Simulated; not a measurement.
# Charge state −1 of V_O in Al2O3 (R-3c), part 2 of 2

How does the lattice of Al2O3 (R-3c) respond to V_O at charge −1, and which states lie at the filling edge? The model is a cell of 90 host atoms with 1 O taken out.

Plane-wave PAW DFT, PBEsol; relaxation and single points of a defect supercell at fixed charge in a uniform background.

So far: Starting point; Geometry, PBEsol.

### 2. Geometry, PBEsol (continued)

Level of this step: plane-wave PAW DFT, PBEsol; relaxation of all atoms of a defect supercell at fixed charge in a uniform background; PAW set soft_1.

The steps of the relaxation:

```
step  energy less that of the first step (eV)  largest force component (eV/Å)
   1                                   0.0000                          1.7991
   2                                  -1.6150                          1.3265
   3                                  -2.7194                          0.7667
   4                                  -2.8703                          0.6034
   5                                  -2.9817                          0.2235
   6                                  -2.9398                          0.7773
   7                                  -3.0128                          0.1563
   8                                  -2.9736                          0.3764
   9                                  -3.0179                          0.0386
  10                                  -3.0184                          0.0260
  11                                  -3.0185                          0.0192
```

Relaxation steps 6, 8 were tried and not accepted.

The atoms that moved most (Å, from the sites as typed, ahead of the random displacement):

```
atom      dx      dy      dz  length
Al35  -0.417   0.044   0.343   0.541
 O88   0.042   0.063   0.092   0.119
 O49  -0.009  -0.068  -0.096   0.118
 Al7  -0.087   0.049  -0.010   0.100
Al26   0.023  -0.033   0.092   0.100
 O63  -0.016  -0.090   0.011   0.092
 O87   0.042  -0.002  -0.081   0.091
 O45   0.021   0.081   0.027   0.088
```

The largest force component ends at 0.0192 eV/Å, within the tolerance of 0.02 eV/Å. The energy fell by 3.02 eV, counted from the randomly displaced start.

Neighbours of the ideal centre at the end:

```
atom  distance (Å)
Al35         1.346
Al27         1.847
Al14         1.901
 Al5         2.021
 O38         2.533
 O50         2.616
 O63         2.619
 O79         2.661
 O75         2.701
```

### 3. Levels and charges at this geometry

The relaxed structure is kept and the sampling changed to a 2×2×2 shifted mesh. This run also reports how far each state near the gap is spread, and the spin density at the nuclei.

The sampling is now a 2×2×2 shifted mesh.

File qm1_M1.point/input.yaml:

```yaml
crystal:
  checkpoint: "../qm1_M1.relax.run"
  host: checkpoint
total_charge: -1
basis:
  ecutwfc: 420
  xc_grid: 2
hamiltonian:
  xc: pbesol
  pseudopotentials: { kind: paw, paw: { folder: soft_1 }, xc_functional: pbe }
kpoints:
  mp_grid: { grid: [2, 2, 2], shift: [0.5, 0.5, 0.5] }
magnetization:
  spin_polarized: true
  initial_magnetization: 1
  spin_locking: { lock_magnetization: hard }
scf:
  occupations: { method: fermi_dirac, width: 0.01 }
  max_iter: 80
output:
  forces: true
  eigenvalues: true
  charged_corrections:
    epsilon: [3.29, 3.29, 3.26]
    static_epsilon: [9.66, 9.66, 11.75]
    defect_position: [0.537221, 0.435277, 0.416667]
  eigenstates: { localisation: true }
  populations: true
  efg: {}
checkpoint:
  read: "../qm1_M1.relax.run"
  write: "../qm1_M1.point.run"
  compress: false
  write_wavefunctions: false
  write_every: 100000
```

Run with:

```sh
$ dft run input.yaml --threads 4 --pin off --max-ram 7536MiB --backend cpu --events-out ev --progress --plain --runs-dir out
```

Numbers of over 12 decimals in the logs are rounded to 6 here.

The log of the run:

```text
[...]
crystal.checkpoint: the structure is that of <dir>, a `relax` run, at its step 11: its result, under pbesol at a charge of -1 e; 89 atoms read, 0 with a starting moment; crystal.structure_sha256 for this input is
[...]
Crystal: 89 atoms, lattice volume = 770.306 Å³
Basis set: ecut = 420 eV, 15025 PW (Γ), exchange–correlation on 120×120×180 points (8 copies of the dense FFT grid, shifted against one another)
Bands: 303, of which v1, the nominal top of the filled ones, is band 214 counted from 1 (213 counted from 0)
Symmetry: 1 space group operations
[...]
k-points: 4 of 8 (time reversal used)
[...]
Starting moments: Σ|m| = 1 μB on 89 of 89 sites; this step starts from the density that it was given
[...]
iter 1 solved again at ethr=5.10e-6 eV; its pass at ethr=3.10e-3 eV (dr2=2.18e-2 eV) is discarded
[...]
SCF iter   8: F=-48731.000473 eV  HF=-48731.000473 eV  |F-HF|=1.90e-9  |Δ(HF+E_count)|=   7.97e-9  Δρ=5.56e-7 (↑5.56e-7 ↓5.02e-7)  dr2=6.03e-9  dr2_m=2.57e-10  M=1.000 μB ∫|m|=1.052 μB  ethr=1.63e-11  ⟨swp⟩=3.9  Hψ=5471  notcnv=0
SCF 1 converged in 8 iterations: F = -48731.000473 eV  dr2 = 6.03e-9
[...]
SCF converged after 8 iterations
Stability checked in part: among states of this total moment the steps that led to this state did not find it unstable. No probe was made; neither looks for a lower state of another moment (fixed_total_moment; see scf.lower_state_search)
Magnetization: 1.0000 μB (214.0000 up, 213.0000 down)
Absolute magnetization: 1.0548 μB (∫|ρ↑−ρ↓|, with the PAW one-centre terms)
[...]
Per-site moments (μB) at R_I (Å): [(7.380311626915175e-5, 0.765994), (3.8196118077512305e-5, 0.768316), (-7.919759743060833e-5, 0.769701), [... 86 left out ...]
Free energy (F): -48731.000473 eV
[...]
Internal energy: -48731.000473 eV  (E = F + TS)
E sigma→0 (E₀):  -48731.000473 eV
Fermi energy:    13.599983 (↑ 13.685044, ↓ 11.722229) eV
[...]
--- Forces (eV/Å), atoms counted from 1 ---
  atom   1  Al    -0.01729632    -0.01429315     0.03363948
  atom   2  Al    -0.00852984    -0.00657572     0.00089948
  [... 2 atoms left out ...]
  atom   5  Al     0.04265637     0.07497220    -0.10788452
  [... 8 atoms left out ...]
  atom  14  Al    -0.03525456     0.06694815     0.06851238
  [... 12 atoms left out ...]
  atom  27  Al    -0.03046347    -0.02710230     0.13887813
  [... 7 atoms left out ...]
  atom  35  Al    -0.02569686    -0.06908453    -0.03986486
  [... 2 atoms left out ...]
  atom  38  O      0.05739875    -0.01346993     0.02704468
  [... 11 atoms left out ...]
  atom  50  O     -0.01645535    -0.02715693     0.00725736
  [... 12 atoms left out ...]
  atom  63  O      0.01790274    -0.00470645     0.08513972
  [... 11 atoms left out ...]
  atom  75  O     -0.00047944    -0.00682058    -0.01854546
  [... 3 atoms left out ...]
  atom  79  O     -0.00113488     0.05978293     0.07904592
  [... 5 atoms left out ...]
  atom  85  O     -0.10630393     0.02926947    -0.02995698
  [... 4 atoms left out ...]
  max |Σ_I F_I| component: 2.18e-6 eV/Å
--- PAW observables at the nuclei: V_zz in 10²¹ V/m², potentials from the cell's mean, atoms counted from 1 ---
  [... 8 lines on atoms farther from the defect left out ...]
  atom   5  Al V_zz =    -2.216330   η = 0.3354   by run symmetry: allowed
            electrostatic potential = -1232.154257 V   contact ρ = 10084.044895 e/Å³   contact ρ_s (e/Å³): all electrons +2.975928, valence +3.039852
  [... 16 lines on atoms farther from the defect left out ...]
  atom  14  Al V_zz =    +0.555982   η = 0.5538   by run symmetry: allowed
[...]
atom  27  Al V_zz =    -2.249003   η = 0.7092   by run symmetry: allowed
[...]
atom  35  Al V_zz =    +3.146520   η = 0.6466   by run symmetry: allowed
[...]
atom  38  O  V_zz =    -3.749262   η = 0.2573   by run symmetry: allowed
[...]
atom  50  O  V_zz =    -4.147306   η = 0.7160   by run symmetry: allowed
[...]
atom  63  O  V_zz =    -4.007762   η = 0.7665   by run symmetry: allowed
[...]
atom  75  O  V_zz =    -4.170879   η = 0.5731   by run symmetry: allowed
[...]
atom  79  O  V_zz =    -2.303384   η = 0.9319   by run symmetry: allowed
[...]
atom  85  O  V_zz =    -3.441259   η = 0.5008   by run symmetry: allowed
[...]
F Makov-Payne    = n/a  (the rows are of the electrons' constant alone; dft place-levels tells what screens the charge)
[...]
--- Band table (eV; the first three rows and the last of 8) ---
[...]
[... further k-points left out ...]
--- Löwdin populations: 89 sites ---
  site symbol       q [e]    m [muB]
     0     Al      1.7536     0.0015
     1     Al      1.7548     0.0003
  [... 2 atoms left out ...]
     4     Al      1.9672     0.1900
  [... 8 atoms left out ...]
    13     Al      1.9005     0.0166
  [... 12 atoms left out ...]
    26     Al      2.0964     0.2508
  [... 7 atoms left out ...]
    34     Al      2.1895     0.1910
  [... 2 atoms left out ...]
    37      O      6.7773     0.0137
  [... 11 atoms left out ...]
    49      O      6.7743     0.0055
  [... 12 atoms left out ...]
    62      O      6.7833     0.0446
  [... 11 atoms left out ...]
    74      O      6.7734    -0.0009
  [... 3 atoms left out ...]
    78      O      6.7658     0.0013
  [... 5 atoms left out ...]
    84      O      6.7750     0.0072
  [... 4 atoms left out ...]
  spilling = 0.008104 (of n_electrons = 427.000000)
```

It took 3.2 min on 4 threads of Arm Neoverse V1, shared host; peak memory 4.7 GiB.

Under PBEsol at a 2×2×2 shifted mesh the largest force component on this structure is 0.18 eV/Å, so it isn't at rest in these settings.

States next to the filling edge at the first k-point, on the run's own zero (eigenstates.tsv). The participation number counts the atoms that a state is spread over, of 89; bands count from 0.

```
spin  band  energy (eV)  occupation  participation  largest share on  share
down   207        7.160        1.00           38.0               O58   0.06
down   208        7.224        1.00           48.1               O54   0.04
down   209        7.250        1.00           39.4               O63   0.08
down   210        7.438        1.00            7.3               O49   0.33
down   211        7.568        1.00            4.7               O87   0.44
down   212        9.600        1.00            8.3              Al35   0.27
down   213       13.842        0.00           11.1              Al27   0.19
down   214       14.534        0.00           16.0              Al35   0.15
down   215       14.764        0.00           13.1              Al35   0.21
down   216       14.916        0.00           76.4              Al35   0.03
down   217       15.633        0.00           77.9              Al14   0.02
  up   208        7.214        1.00           49.3               O54   0.04
  up   209        7.239        1.00           42.0               O63   0.06
  up   210        7.407        1.00            7.9               O49   0.32
  up   211        7.562        1.00            4.5               O87   0.45
  up   212        9.210        1.00            9.0              Al35   0.25
  up   213       13.063        1.00            9.0              Al27   0.20
  up   214       14.308        0.00           14.0              Al35   0.16
  up   215       14.582        0.00           11.8              Al35   0.22
  up   216       14.861        0.00           78.8               O74   0.02
  up   217       15.601        0.00           79.6               O80   0.02
  up   218       15.838        0.00           61.0               O76   0.03
```

Under PBEsol at the first k-point of a 2×2×2 shifted mesh, the highest filled state is spin up, spread over 9 of 89 atoms, and the lowest empty one, 0.78 eV above it, is spin down, spread over 11 of 89 atoms.

Valence electrons by atom (Löwdin), nearest atoms first, with the excess over far atoms of the same element, which can also hold differences between inequivalent host sites (the log counts sites from 0):

```
atom  distance from the centre (Å)  electrons  excess
Al35                          1.35      2.189   0.436
Al27                          1.85      2.096   0.343
Al14                          1.90      1.900   0.147
 Al5                          2.02      1.967   0.213
 O38                          2.53      6.777   0.000
 O50                          2.62      6.774  -0.003
 O63                          2.62      6.783   0.006
 O79                          2.66      6.766  -0.011
```

The largest moments in the atoms' spheres: Al27 0.05, O63 0.04, Al5 0.04, O49 0.04, O45 0.03, Al35 0.03 μB.

Contact couplings A = (2/3) μ0 ge μB gN μN ρs / (2S h), for each element's most abundant magnetic isotope:

```
atom  isotope  distance from the centre (Å)  contact spin density (e/Å³)  A (MHz)
Al27     27Al                          1.85                         4.43    765.3
 Al5     27Al                          2.02                         2.98    514.0
 O49      17O                          2.73                         1.10    -99.1
 O63      17O                          2.62                         1.02    -91.6
 O45      17O                          2.96                        0.794    -71.4
 O88      17O                          2.85                        0.643    -57.8
Al28     27Al                          4.21                        0.200     34.5
Al13     27Al                          4.38                        0.198     34.1
 O70      17O                          2.87                        0.308    -27.6
 O38      17O                          2.53                        0.306    -27.5
```

From the caveats of place-levels on the PBEsol run of this state at a 2×2×2 shifted mesh, each cut to its opening words:

- charge −1 (1 μB): it parts from the run at its places by a charge that spreads by about 1.3 Å along one vector (1.2 Å or more is wide), by its potential at epsilon [3.29, 3.29, [...]
- charge −1 (1 μB): the far atoms show a dipole or second moment of the defect's charge, for which the correction takes or leaves out 0.062 eV: further moments aren't read, and [...]

### 4. Outcome

```
charge                                                                 : −1
total moment                                                           : 1.00 μB, locked in the input
energy gained in the first finished relaxation of this state as set up : 3.02 eV, from the randomly displaced start
largest displacement from the ideal sites                              : 0.54 Å
atoms nearest to the centre                                            : Al 1.35, Al 1.85, Al 1.90, Al 2.02, O 2.53, O 2.62, O 2.62, O 2.66 Å
highest filled state at the first k-point                              : spin up, spread over 9 of 89 atoms
lowest empty state at the first k-point                                : 0.78 eV above it, spin down, spread over 11 of 89 atoms
```

At charge −1 the cell relaxes by 3.02 eV from its start (a figure that depends in part on that start) in its first finished relaxation; after the last one (PBEsol) atoms stand up to 0.54 Å from the ideal sites; at the first k-point the highest filled state is spread over 9 of 89 atoms and the lowest empty one lies 0.78 eV above it. place-levels (PBEsol) holds charge −1 at 1 μB, and puts (0/−1) at 6.63 eV above the valence top, with a gap of 6.04 eV. The energy fell by 3.019 eV from the randomly displaced start; against the sites as typed, Al35 ends farthest off, by 0.54 Å. Against a neutral run at the same places, place-levels reads the difference in charge as wide (1.26 Å where it is widest against the cell, wide from 1.24 Å); the carrier so read can be that of either run. Limits: the images are only 8.3 Å apart; PBEsol makes the gap too small and tends to spread out bound carriers; force components of up to 0.18 eV/Å remain in a run at the final settings.

[Logs are printed without paths, hosts, clocks, repeated set-up lines and the standing remarks that a program may print on its own settings, such as how far it seeks lower states.]

[Hosts, paths, dates, database ids (printed as entryN), source tags and the programs' standing remarks are cut or masked in the printed files.]

[A defect's name tells the site on which it was built; relaxed atoms can leave that site.]

[For some hosts the program warned that the k-mesh of the response run may be too coarse for force constants and the static dielectric constant; such warnings are not shown here.]
